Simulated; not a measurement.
# GaP (F-43m) under biaxial strain in the (001) plane, part 3 of 3

Wanted: the shifts of the zone-centre modes of GaP (F-43m) with strain.

DFT LDA, scalar-relativistic, plane waves, PAW; PAW set soft_1.

So far, gap on the k-mesh (eV): step 2 (bringing the structure to rest) 1.43; step 3 (tight relaxation) 1.39; step 5 (relaxation of a member: biaxial strain of +4 % in the (001) plane) 0.755.

### Step 7. A member of the series: biaxial strain of -4 % in the (001) plane

The cell takes a biaxial strain of -4 % in the (001) plane. The strained lengths are held, while the rest of the cell and the atoms relax.

Input file input.yaml:

```yaml
crystal:
  lattice:
    - [0.0, 2.5878774832, 2.7671965316]
    - [2.5878774832, 0.0, 2.7671965316]
    - [2.5878774832, 2.5878774832, 0.0]
  atoms:
    - { symbol: P, position: [0.75, 0.75, 0.75] }
    - { symbol: Ga, position: [0.0, 0.0, 0.0] }
  conventional_axes: [[-1, 1, 1], [1, -1, 1], [1, 1, -1]]
kpoints:
  mp_grid: { grid: [12, 12, 12] }
hamiltonian:
  xc: lda
  pseudopotentials: { kind: paw, paw: { folder: soft_1 }, xc_functional: pbe }
scf:
  occupations: { method: gaussian, width: 0.02 }
output:
  forces: true
  stress: true
  eigenvalues: true
relax:
  adjacent_minimum: "off"
  f_tol: 0.001
  max_steps: 60
  cell: { stress_tol: 0.01, fix: [a, b, gamma] }
```

Launch:

```bash
dft run input.yaml --threads 4 --pin off --max-ram 10240MiB --backend cpu --events-out ev --progress --plain --runs-dir out
```

Numbers of over 12 decimals in the logs are rounded to 6 here.

Output:

```text
[...]
Crystal: 2 atoms, lattice volume = 37.064 Å³
Basis set: ecut = 420 eV, 717 PW (Γ)
Bands: 13, of which v1, the nominal top of the filled ones, is band 9 counted from 1 (8 counted from 0)
Symmetry: 8 space group operations
[...]
k-points: 163 of 1728 (time reversal used)
[...]
k-point 162: bands = [... 5 lower, -2.1440, 0.2872, 5.2758, 5.2758, 9.6180, 9.9771, 18.9362, 18.9362]
--- Relaxed structure (3 steps of the walk, 3 accepted, 1 SCFs on fresh bases) ---
[...]
cell:  # Å, volume = 37.3787 Å³
    - [0, 2.5878774832, 2.790656]
    - [2.5878774832, 0, 2.790656]
    - [2.5878774832, 2.5878774832, 0]
  atoms:
    - { symbol: P, position: [0.75, 0.75, 0.75] }
    - { symbol: Ga, position: [0, 0, 0] }
[key lines of the parts left out:]
SCF converged after 7 iterations
Free energy (F): -4433.709182 eV
Fermi energy:    8.502473 eV
P = ⅓ Tr σ = 4.5526 GPa (45.526 kbar)
```

The job ended after 7.8 s (4 threads of Intel Xeon 6975P-C (Granite Rapids), shared host; peak memory 0.5 GiB; 30 s of CPU time).

Step by step:

| step | energy less that of the first step (eV) | largest force component (eV/Å) | pressure (GPa) | volume (Å³) |
| --- | --- | --- | --- | --- |
| 1 | 0.0000 | 0.0000 | 5.53 | 37.06 |
| 2 | -0.0014 | 0.0000 | 4.77 | 37.31 |
| 3 | -0.0015 | 0.0000 | 4.55 | 37.38 |
| 4* | -0.0015 | 0.0000 | 4.55 | 37.38 |

Relaxation steps marked * repeat the geometry before them on a plane-wave basis chosen anew for their cell, so energy and pressure can jump there.

Forces are held to the 8 operations that the run works with; a distortion that breaks them can't arise in this run.

| conventional cell, symmetrised | before | after | change |
| --- | --- | --- | --- |
| a (Å) | 3.660 | 3.660 | +0.0 % |
| b (Å) | 3.660 | 3.660 | +0.0 % |
| c (Å) | 5.534 | 5.581 | +0.8 % |
| volume (Å³/atom) | 18.53 | 18.69 | +0.8 % |

Final coordinates:

```
P Ga
1.0
     0.00000    2.58788    2.79066
     2.58788    0.00000    2.79066
     2.58788    2.58788    0.00000
P Ga
1 1
Direct
  0.75000 0.75000 0.75000
  0.00000 0.00000 0.00000
```

This step gave:

```
pressure          : 4.553 GPa
gap on the k-mesh : 0.9164 eV
volume per atom   : 18.69 Å³
```

The forces vanish by symmetry.

Between step 5 and this run (strain -4 %) the value for the gap on the k-mesh moves from 0.755 eV to 0.916 eV.

### Step 8. Modes of this member: biaxial strain of -4 % in the (001) plane

The zone-centre modes follow for biaxial strain of -4 % in the (001) plane, with the response to a field.

input.yaml, the sections that differ from step 7:

```yaml
crystal:
  lattice:
    - [0.0, 2.5878774832, 2.79065606]
    - [2.5878774832, 0.0, 2.79065606]
    - [2.5878774832, 2.5878774832, 0.0]
  atoms:
    - { symbol: P, position: [0.75, 0.75, 0.75] }
    - { symbol: Ga, position: [0.0, 0.0, 0.0] }
scf:
  occupations: { method: fixed }
output:
  eigenvalues: true
phonons:
  method: dfpt
  dielectric: true
  rigid_motions: translations
# kpoints, hamiltonian: as in step 7
# relax: removed
```

Output:

```text
[...]
Crystal: 2 atoms, lattice volume = 37.379 Å³
Basis set: ecut = 420 eV, 717 PW (Γ), exchange–correlation on 54×54×54 points (8 copies of the dense FFT grid, shifted against one another)
Bands: 13, of which v1, the nominal top of the filled ones, is band 9 counted from 1 (8 counted from 0)
Symmetry: 8 space group operations
k-points: 868 of 1728 (irreducible under 1 space group operation, time reversal used)
[...]
optical modes at Γ + LO–TO along q̂ = [1.0000, 0.0000, 0.0000]:
      ω (cm⁻¹)  modes    IR ((D/Å)²/amu)
[...]
optical modes at Γ + LO–TO along q̂ = [0.0000, 1.0000, 0.0000]:
      ω (cm⁻¹)  modes    IR ((D/Å)²/amu)
[...]
388.90      1             5.2220
        407.86      1             3.8283
  optical modes at Γ + LO–TO along q̂ = [0.0000, 0.0000, 1.0000]:
      ω (cm⁻¹)  modes    IR ((D/Å)²/amu)
        380.85      2             7.6566
        421.99      1             5.2220
[key lines of the parts left out:]
SCF converged after 8 iterations
Free energy (F): -4433.709182 eV
Fermi energy:    8.044439 eV
```

Run time: 56 s. Hardware: 4 threads; peak memory 1.8 GiB.

Numbers from this step:

```
sum-rule residual before enforcement                    : 6.53e-5 eV/Å²
miss of the charge sum rule                             : 7.18e-4 e
estimated error of the dielectric tensor                : 0.03160
estimated error of the Born charges                     : 0.01451 e
highest optical mode at the zone centre (no LO-TO term) : 388.9 cm⁻¹
lowest optical zone-centre mode                         : 380.9 cm⁻¹
mean high-frequency dielectric constant                 : 10.54
largest Born charge (third of the trace)                : -1.992 e
mean static dielectric constant                         : 12.20
top of the zone-centre spectrum with the field          : 422.0 cm⁻¹
```

Without the LO-TO term. Patterns of degenerate modes are one choice out of their space. Modes at Γ, with each element's share of the kinetic energy:

| mode | frequency (cm⁻¹) | symmetry | P % | Ga % |
| --- | --- | --- | --- | --- |
| 1 | 0.0 | acoustic | 31 | 69 |
| 2 | 0.0 | acoustic | 31 | 69 |
| 3 | 0.0 | acoustic | 31 | 69 |
| 4 | 380.9 | E | 69 | 31 |
| 5 | 380.9 | E | 69 | 31 |
| 6 | 388.9 | B2 | 69 | 31 |

Transverse modes. Infrared lines, with heights relative to the strongest:

| position (cm⁻¹) | label | relative intensity |
| --- | --- | --- |
| 381 | E | 100 |
| 389 | B2 | 68 |

Without the LO-TO term the lowest optical mode is real, 381 cm⁻¹, and the highest lies at 388.9 cm⁻¹.

The log warns of the k mesh: “the force constants stand on the 12×12×12 k-mesh, whose period is 12.99 times the interband length at k = (0.0000, 0.0000, 0.0000), direct gap 2.057 eV, under 14: take them and everything formed from them as unconverged”. So the frequencies of this run count as unconverged too.

### Step 9. The series together

The members are set side by side, also those not shown above.

Stress is positive in compression; energies are extrapolated to zero smearing, and E0 is that at rest; the axis is the normal of the plane; the edges not held and the atoms are relaxed in each cell. State of the crystal along the series:

| strain (%) | in-plane stress (GPa) | free strain along [001] (%) | E - E0 (meV/atom) | gap on mesh (eV) | ε∞ along the axis | ε∞ across the axis, mean | ε0 along the axis | ε0 across the axis, mean | largest Born charge in size, a third of the trace (e) | top mode with the field, highest of q along x, y and z (cm⁻¹) |
| --- | --- | --- | --- | --- | --- | --- | --- | --- | --- | --- |
| -4 | 6.826 | 3.522 | 31.79 | 0.9164 | 11.1 | 10.26 | 13.07 | 11.76 | 1.992 | 422 |
| -3 | 4.949 | 2.652 | 17.5 | 1.038 | 10.94 | 10.31 | 12.87 | 11.89 | 2.002 | 415.2 |
| -2 | 3.19 | 1.776 | 7.612 | 1.157 | 10.8 | 10.4 | 12.71 | 12.05 | 2.015 | 408.4 |
| -1 | 1.544 | 0.8916 | 1.863 | 1.273 | 10.7 | 10.5 | 12.57 | 12.24 | 2.03 | 401.8 |
| 0 | 0.002335 | 0 | 0 | 1.387 | 10.64 | 10.64 | 12.48 | 12.48 | 2.047 | 395.3 |
| 1 | -1.437 | -0.9037 | 1.776 | 1.222 | 10.61 | 10.8 | 12.42 | 12.75 | 2.066 | 391.6 |
| 2 | -2.778 | -1.821 | 6.956 | 1.063 | 10.61 | 10.98 | 12.39 | 13.07 | 2.087 | 387.6 |
| 3 | -4.028 | -2.753 | 15.31 | 0.9071 | 10.66 | 11.21 | 12.41 | 13.44 | 2.11 | 383.4 |
| 4 | -5.19 | -3.703 | 26.62 | 0.7549 | 10.75 | 11.46 | 12.47 | 13.87 | 2.135 | 379 |

Without the LO-TO term; optical modes are counted from below at rest and tracked from member to member by their patterns, and modes that stay within 0.3 cm⁻¹ of each other stand once; labels, where given, are those at rest; the edges not held and the atoms are relaxed in each cell. Optical modes along the series:

| strain (%) | optical mode 1 T2, singlet (cm⁻¹) | optical mode 2 T2, doublet (cm⁻¹) |
| --- | --- | --- |
| -4 | 388.9 | 380.9 |
| -3 | 382.7 | 377.4 |
| -2 | 376.6 | 373.5 |
| -1 | 370.7 | 369.4 |
| 0 | 365 | 365 |
| 1 | 359.4 | 360.3 |
| 2 | 354 | 355.3 |
| 3 | 348.7 | 350.1 |
| 4 | 343.6 | 344.6 |

Value and slope at zero strain of a cubic (a lower polynomial where under five rows exist) through the rows within 2 % of rest. Slopes at rest:

| mode | frequency (cm⁻¹) | shift per percent of strain (cm⁻¹) | shift per GPa of compressive stress (cm⁻¹) |
| --- | --- | --- | --- |
| optical mode 1 T2, singlet | 365 | -5.65 | 3.8 |
| optical mode 2 T2, doublet | 365 | -4.57 | 3.07 |

### Step 10. What came out

```yaml
members: 9
highest_optical_mode_at_the_zone_centre_no_lo_to_term_at_rest: 365.0 cm⁻¹
biaxial_modulus_in_the_001_plane: 149 GPa
optical_mode_1_t2_singlet_shift_per_percent: -5.65 cm⁻¹
optical_mode_2_t2_doublet_shift_per_percent: -4.57 cm⁻¹
```

**Reading.** The stress changes by 1.49 GPa for each percent, a biaxial modulus of 149 GPa in the (001) plane. For each percent the free edge responds with -0.90 %. The strain lowers the symmetry: the level at 365.0 cm⁻¹ splits, into 388.9 and 380.9 cm⁻¹ at -4 %. The fastest shift in the table of slopes is -5.7 cm⁻¹ for each percent (optical mode 1 T2, singlet), or 3.8 cm⁻¹ for each GPa of compressive stress. For small strain, the measured shift of a line that Raman or infrared light can see, divided by its slope, estimates the stress, if the state of stress is of this kind. For infrared-active modes these slopes hold for the transverse lines; longitudinal ones carry the field and shift otherwise. With the field response the log warns that the k mesh is coarse for the force constants too, so the frequencies are to be taken as unconverged. These are harmonic frequencies at zero temperature: anharmonic shifts, linewidths and thermal expansion are left out. The PAW files were made for PBE; the program adapts parts of them to the functional of the run, but their partial waves stay those of PBE, an approximation that was not tested in this session. Only the zone centre was solved, so an instability at another wavevector cannot show here.

[Logs are printed without paths, hosts, clocks, repeated set-up lines and the standing remarks that a program may print on its own settings, such as how far it seeks lower states.]

[Hosts, paths, dates, database ids (printed as entryN), source tags and the programs' standing remarks are cut or masked in the printed files.]
